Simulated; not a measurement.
**V_Zn in ZnO (P6_3mc): charge-transition levels and formation energies**

Aim: at which Fermi levels does V_Zn in ZnO (P6_3mc) change its charge? The model is a cell of 32 host atoms with 1 Zn taken out.

Calculated with an electronic-structure code; place-levels on r2SCAN runs: charge-transition levels and formation energies with image-charge correction and potential alignment at the atomic sites; PAW set soft_1.

**What experiment says.**

For ZnO, wurtzite (bulk crystal), “Band structure of ZnO from resonant x-ray emission spectroscopy” (2008, arxiv:0805.4641) quotes earlier work: band gap (fundamental direct gap at Gamma, experimental literature value) 3.4 eV [Rounded literature value quoted in passing for comparison with theory; sample, method and …].

### 1. Starting point

The cell holds 31 atoms: 15 Zn and 16 O. Cell: a = 6.470 Å, b = 6.470 Å, c = 10.424 Å, α = 90.0°, β = 90.0°, γ = 120.0°. It derives from ZnO (space group P6_3mc). Nearest the centre at fractional (0.667, 0.333, 0.500): O3 at 1.97 Å, O26 at 1.97 Å, O19 at 1.97 Å, O23 at 1.98 Å, Zn5 at 3.21 Å, Zn28 at 3.21 Å, Zn21 at 3.21 Å, Zn1 at 3.21 Å.

Coordinates:

```xyz
31
Lattice="6.4698 0.0000 0.0000 -3.2349 5.6030 0.0000 0.0000 0.0000 10.4244" Properties=species:S:1:pos:R:3 pbc="T T T"
Zn    1.6174    0.9338    2.6083
Zn    0.0000    1.8677    0.0022
O     1.6174    0.9338    4.5862
O     0.0000    1.8677    1.9801
Zn    1.6174    0.9338    7.8205
Zn    0.0000    1.8677    5.2144
O     1.6174    0.9338    9.7984
O     0.0000    1.8677    7.1923
Zn    0.0000    3.7353    2.6083
Zn   -1.6174    4.6692    0.0022
O     0.0000    3.7353    4.5862
O    -1.6174    4.6692    1.9801
Zn    0.0000    3.7353    7.8205
Zn   -1.6174    4.6692    5.2144
O     0.0000    3.7353    9.7984
O    -1.6174    4.6692    7.1923
Zn    4.8523    0.9338    2.6083
Zn    3.2349    1.8677    0.0022
O     4.8523    0.9338    4.5862
O     3.2349    1.8677    1.9801
Zn    4.8523    0.9338    7.8205
O     4.8523    0.9338    9.7984
O     3.2349    1.8677    7.1923
Zn    3.2349    3.7353    2.6083
Zn    1.6174    4.6692    0.0022
O     3.2349    3.7353    4.5862
O     1.6174    4.6692    1.9801
Zn    3.2349    3.7353    7.8205
Zn    1.6174    4.6692    5.2144
O     3.2349    3.7353    9.7984
O     1.6174    4.6692    7.1923
```

The host's dielectric constants go in as inputs: (5.30, 5.30, 5.34) for the electrons alone, (10.07, 10.07, 10.93) with the ions, from a response run on this crystal (DFPT, PBEsol) at that run's own cell.

The cell's shortest repeat is 6.5 Å.

### 2. What was run first

A transition level is the Fermi level at which two charge states cost the same, so each charge needs its own total energy, at its own relaxed structure.

Each atom starts 0.05 Å or so off its site in a random direction: a symmetric start keeps its symmetry, and would miss off-centre moves and Jahn–Teller distortions. Forces are taken at one point at (¼, ¼, ¼). The cell holds 2 electrons more than the neutral one, with a uniform background that keeps it neutral on the whole.

The sampling was tested on the host first: at the k-points planned (1x1x1 shifted 0.25 0.25 0.25) its energy lies -0.054 eV an atom from the dense-mesh value, a large miss, so this sampling is coarse for the host.

One state's input; the others differ in charge, spin, start and seed, and in occupations where the table says so.

qm2.relax/input.yaml

```yaml
crystal:
  lattice:
    - [3.23489549, 0.0, 0.0]
    - [-1.61744775, 2.80150168, 0.0]
    - [0.0, 0.0, 5.2122085]
  atoms:
    - { symbol: Zn, position: [0.66666667, 0.33333333, 0.50041752] }
    - { symbol: Zn, position: [0.33333333, 0.66666667, 0.00041752] }
    - { symbol: O, position: [0.66666667, 0.33333333, 0.87989248] }
    - { symbol: O, position: [0.33333333, 0.66666667, 0.37989248] }
  supercell: [2, 2, 2]
  defects: [{ vacancy: 21 }]
total_charge: -2
basis:
  ecutwfc: 500
  xc_grid: 2
hamiltonian:
  xc: r2scan
  pseudopotentials: { kind: paw, paw: { folder: soft_1 } }
kpoints:
  mp_grid: { grid: [1, 1, 1], shift: [0.25, 0.25, 0.25] }
scf:
  occupations: { method: fixed }
  max_iter: 60
output:
  forces: true
  charged_corrections: { epsilon: [5.3, 5.3, 5.34], static_epsilon: [10.07, 10.07, 10.93] }
relax:
  f_tol: 0.02
  max_steps: 80
  random_displacement: { amplitude: 0.05, seed: 9296 }
checkpoint:
  write: "../qm2.relax.run"
  compress: false
  write_wavefunctions: true
  write_every: 100000
```

Launch:

```bash
$ dft run input.yaml --threads 4 --pin off --max-ram 7536MiB --backend cpu --events-out ev --progress --plain --runs-dir out
```

Defect states can disperse in a cell of this size, so the energy is taken again at a 2×2×2 shifted mesh, on the relaxed structure.

The run of this state that the levels use, under r2SCAN:

qm2.point/input.yaml

```yaml
crystal:
  checkpoint: "../qm2.relax.run"
  host: checkpoint
total_charge: -2
basis:
  ecutwfc: 500
  xc_grid: 2
hamiltonian:
  xc: r2scan
  pseudopotentials: { kind: paw, paw: { folder: soft_1 } }
kpoints:
  mp_grid: { grid: [2, 2, 2], shift: [0.5, 0.5, 0.5] }
scf:
  occupations: { method: fermi_dirac, width: 0.01 }
  max_iter: 60
output:
  forces: true
  eigenvalues: true
  charged_corrections:
    epsilon: [5.3, 5.3, 5.34]
    static_epsilon: [10.07, 10.07, 10.93]
    defect_position: [0.666667, 0.333333, 0.500209]
  eigenstates: { localisation: true }
  populations: true
checkpoint:
  read: "../qm2.relax.run"
  write: "../qm2.point.run"
  compress: false
  write_wavefunctions: false
  write_every: 100000
```

Relaxations under r2SCAN at one point at (¼, ¼, ¼); times on 4 threads of AMD EPYC 7B13 (Zen 3), shared host:

| charge | moment (μB) | occupations | outcome | steps | largest displacement against the far atoms (Å) | time |
| --- | --- | --- | --- | --- | --- | --- |
| −2 | 0 | fixed | converged | 6 | 0.28 | 28 s |
| −1 | 1 | fixed | converged | 6 | 0.21 | 69 s |
| 0 | 0 | fixed | converged | 7 | 0.18 | 63 s |
| +1 | 1 | fixed | converged | 6 | 0.23 | 83 s |
| 0 | 2 | fixed | converged | 7 | 0.18 | 77 s |

Single points under r2SCAN at a 2×2×2 shifted mesh; times on 4 threads of AMD EPYC 7B13 (Zen 3), shared host:

| charge | moment (μB) | occupations | outcome | time |
| --- | --- | --- | --- | --- |
| −2 | 0 | fermi-dirac | converged | 17 s |
| −1 | 1 | fermi-dirac | converged | 54 s |
| 0 | 0 | fermi-dirac | converged | 30 s |
| +1 | 1 | fermi-dirac | converged | 55 s |
| 0 | 2 | fermi-dirac | converged | 66 s |

Distances (Å) from the ideal centre to the nearest atoms after relaxation with r2SCAN:

| charge | moment (μB) | 1. | 2. | 3. | 4. | 5. | 6. |
| --- | --- | --- | --- | --- | --- | --- | --- |
| −2 | 0 | O 2.00 | O 2.03 | O 2.05 | O 2.25 | Zn 3.10 | Zn 3.10 |
| −1 | 1 | O 2.08 | O 2.10 | O 2.11 | O 2.17 | Zn 3.13 | Zn 3.14 |
| 0 | 0 | O 2.07 | O 2.08 | O 2.13 | O 2.15 | Zn 3.15 | Zn 3.15 |
| 0 | 2 | O 2.09 | O 2.12 | O 2.14 | O 2.14 | Zn 3.15 | Zn 3.16 |
| +1 | 1 | O 2.14 | O 2.16 | O 2.18 | O 2.20 | Zn 3.18 | Zn 3.20 |

### 3. place-levels, r2SCAN

A charged cell interacts with its images and the background, and its potential has another zero than the host's. place-levels removes the first by a point-charge model, screened by the static dielectric constant since the ions have relaxed around the charge, and the second by comparing potentials at atoms far from the defect.

The host is a run of the defect-free crystal in the same cutoffs, grids and k-points, so that basis and sampling errors cancel in part in the differences. The host is run in a cell of 4 atoms on a matching mesh. Its band edges are searched through the zone by a band path, so the gap is smaller than, or equal to, that on the mesh. Chemical potentials are energies per atom of Zn (hcp), run with the same functional and cutoff.

levels.point.yaml

```yaml
host:
  run: host.point.run
states: [qm2.point.run, qm1_M1.point.run, q0.point.run, qp1_M1.point.run, q0_M2.point.run]
geometry_from:
  qm2.point.run: qm2.relax.run
  qm1_M1.point.run: qm1_M1.relax.run
  q0.point.run: q0.relax.run
  qp1_M1.point.run: qp1_M1.relax.run
  q0_M2.point.run: q0_M2.relax.run
  host.point.run: host.relax.run
chemical_potentials:
  Zn:
    energy: -3325.676395
    dataset: "<sha256 of the dataset>"
epsilon: [5.3, 5.3, 5.34]
static_epsilon: [10.07, 10.07, 10.93]
vertical:
  - { from: qm2.point.run, to: qm2.point_neutral.run }
  - { from: qm1_M1.point.run, to: qm1_M1.point_neutral.run }
  - { from: qp1_M1.point.run, to: qp1_M1.point_neutral.run }
```

Launch:

```bash
$ dft place-levels levels.point.yaml -- --threads 4 --pin off --max-ram 7536MiB
```

Numbers of over 12 decimals in the logs are rounded to 6 here.

The log of the run:

```text
[... repeated set-up lines and file paths are left out, and long positions are rounded to six places ...]
(+1/0) 0.086 eV beneath the valence edge (-0.270 eV without the band-filling correction), in the valence band
(0/-1) 0.236 eV above the valence edge, 0.993 eV under the conduction edge
(-1/-2) 0.890 eV above the valence edge, 0.339 eV under the conduction edge
formation energy of charge +1: +6.151 eV with the Fermi level at the valence edge
formation energy of charge 0: +6.064 eV with the Fermi level at the valence edge
formation energy of charge -1: +6.300 eV with the Fermi level at the valence edge
formation energy of charge -2: +7.190 eV with the Fermi level at the valence edge
vertical -2 to 0: no energy, since no alignment is typed
  the change from vertical[0].from (qm2.point.run) to vertical[0].to (qm2.point_neutral.run): by its potential at epsilon [5.3, 5.3, 5.34] it stands at 0.819 0.179 0.452, with an rms radius of about 3.5 Å (1.8 1.8 2.3 Å across the planes of the cell's [...]
vertical -1 to 0: no energy, since no alignment is typed
  the change from vertical[1].from (qm1_M1.point.run) to vertical[1].to (qm1_M1.point_neutral.run): by its potential at epsilon [5.3, 5.3, 5.34] it stands at 0.666 0.305 0.710, with an rms radius of about 4.7 Å (2.2 2.2 3.5 Å across the planes of the cell's [...]
vertical +1 to 0: no energy, since no alignment is typed
  the change from vertical[2].from (qp1_M1.point.run) to vertical[2].to (qp1_M1.point_neutral.run): by its potential at epsilon [5.3, 5.3, 5.34] it stands at 0.796 0.209 0.486, with an rms radius of about 2.4 Å (1.1 1.1 1.8 Å across the planes of the cell's [...]
  edges by r2scan, gap 1.229 eV; the host is sampled to repeats of 12.94 Å
  the defect's cells are sampled to repeats of 12.94 Å, like sampling
  charge +1: -58993.8661 eV with its correction of -0.676 eV, at epsilon [10.07, 10.07, 10.93], aligned at sites: -0.9248 eV, mean over 23 atomic sites at or beyond 3.23 Å from the host's site at [0.6650, 0.3350, 0.4998] by the defect at [0.6667, 0.3333, [...]
  states[3] (qp1_M1.point.run): levels filled in part (TS 0.003 eV): its energy is of no whole electron's
  charge 0: +0.000 eV for its dipole among its images, +0.005 omitted
  charge -1: -58980.0512 eV with its correction of +0.928 eV, at epsilon [10.07, 10.07, 10.93], aligned at sites: -0.6797 eV, mean over 23 atomic sites at or beyond 3.23 Å from the host's site at [0.6650, 0.3350, 0.4998] by the defect at [0.6667, 0.3333, [...]
  charge -2: -58972.2372 eV with its correction of +2.156 eV, at epsilon [10.07, 10.07, 10.93], aligned at sites: -0.5807 eV, mean over 23 atomic sites at or beyond 3.23 Å from the host's site at [0.6650, 0.3350, 0.4998] by the defect at [0.6667, 0.3333, [...]
  charge 0: states[2] (q0.point.run) stands 0.209 eV higher, with a moment of 0.00 μB against 2.00
  states[2] (q0.point.run): levels filled in part (TS 0.010 eV): its energy is of no whole electron's
  of states[3] (qp1_M1.point.run): it parts from the run at its places by a charge that spreads by about 1.1 Å along one vector (1 Å or more is wide), by its potential at epsilon [5.3, 5.3, 5.34], taken for that of held ions (one typed too small widens it), [...]
  of states[4] (q0_M2.point.run): its alignment with the host at atomic sites is doubtful: the mean over the far sites moves by -0.1331 eV from their farther parts to their nearer, more than 0.05 eV. [...]
  of states[1] (qm1_M1.point.run): it parts from the run at its places by a charge that spreads by about 2.2 Å along one vector (1 Å or more is wide), by its potential at epsilon [5.3, 5.3, 5.34], taken for that of held ions (one typed too small widens it), [...]
  of states[0] (qm2.point.run): it parts from the run at its places by a charge that spreads by about 1.8 Å along one vector (1 Å or more is wide), by its potential at epsilon [5.3, 5.3, 5.34], taken for that of held ions (one typed too small widens it), [...]
  of states[2] (q0.point.run): its alignment with the host at atomic sites is doubtful: the mean over the far sites moves by -0.0731 eV from their farther parts to their nearer, more than 0.05 eV. [...]
  of vertical[0].from (qm2.point.run): its sublattices stand up to 0.0289 Å off the host's, which by the two runs' forces adds about +0.01 eV to its energy against the host's, and moves the band edges: relax the crystal first, and build the cells on it; [...]
  vertical[0].to (qm2.point_neutral.run): levels filled in part (TS 0.004 eV): its energy is of no whole electron's
  of vertical[1].from (qm1_M1.point.run): its displacements don't fall off away from the defect: farther atoms stand 0.022 Å off the host's places. [...]
  vertical[1].to (qm1_M1.point_neutral.run): levels filled in part (TS 0.011 eV): its energy is of no whole electron's
  of vertical[1].to (qm1_M1.point_neutral.run): its displacements don't fall off away from the defect: farther atoms stand 0.022 Å off the host's places. [...]
  vertical[2].from (qp1_M1.point.run): levels filled in part (TS 0.003 eV): its energy is of no whole electron's
  of vertical[2].from (qp1_M1.point.run): its displacements don't fall off away from the defect: farther atoms stand 0.02 Å off the host's places. [...]
  vertical[2].to (qp1_M1.point_neutral.run): levels filled in part (TS 0.012 eV): its energy is of no whole electron's
  of vertical[2].to (qp1_M1.point_neutral.run): its displacements don't fall off away from the defect: farther atoms stand 0.02 Å off the host's places. [...]
```

Run time: 0.44 s. Hardware: 4 threads of AMD EPYC 7B13 (Zen 3), shared host.

(Part 1 of 2 ends here.)

[Logs are printed without paths, hosts, clocks, repeated set-up lines and the standing remarks that a program may print on its own settings, such as how far it seeks lower states.]

[Hosts, paths, dates, database ids (printed as entryN), source tags and the programs' standing remarks are cut or masked in the printed files.]

[Where a table of states has a column of steps, it counts the stored structures, which are thinned; the runs took as many ionic steps or more.]

[A defect's name tells the site on which it was built; relaxed atoms can leave that site.]

[For some hosts the program warned that the k-mesh of the response run may be too coarse for force constants and the static dielectric constant; such warnings are not shown here.]
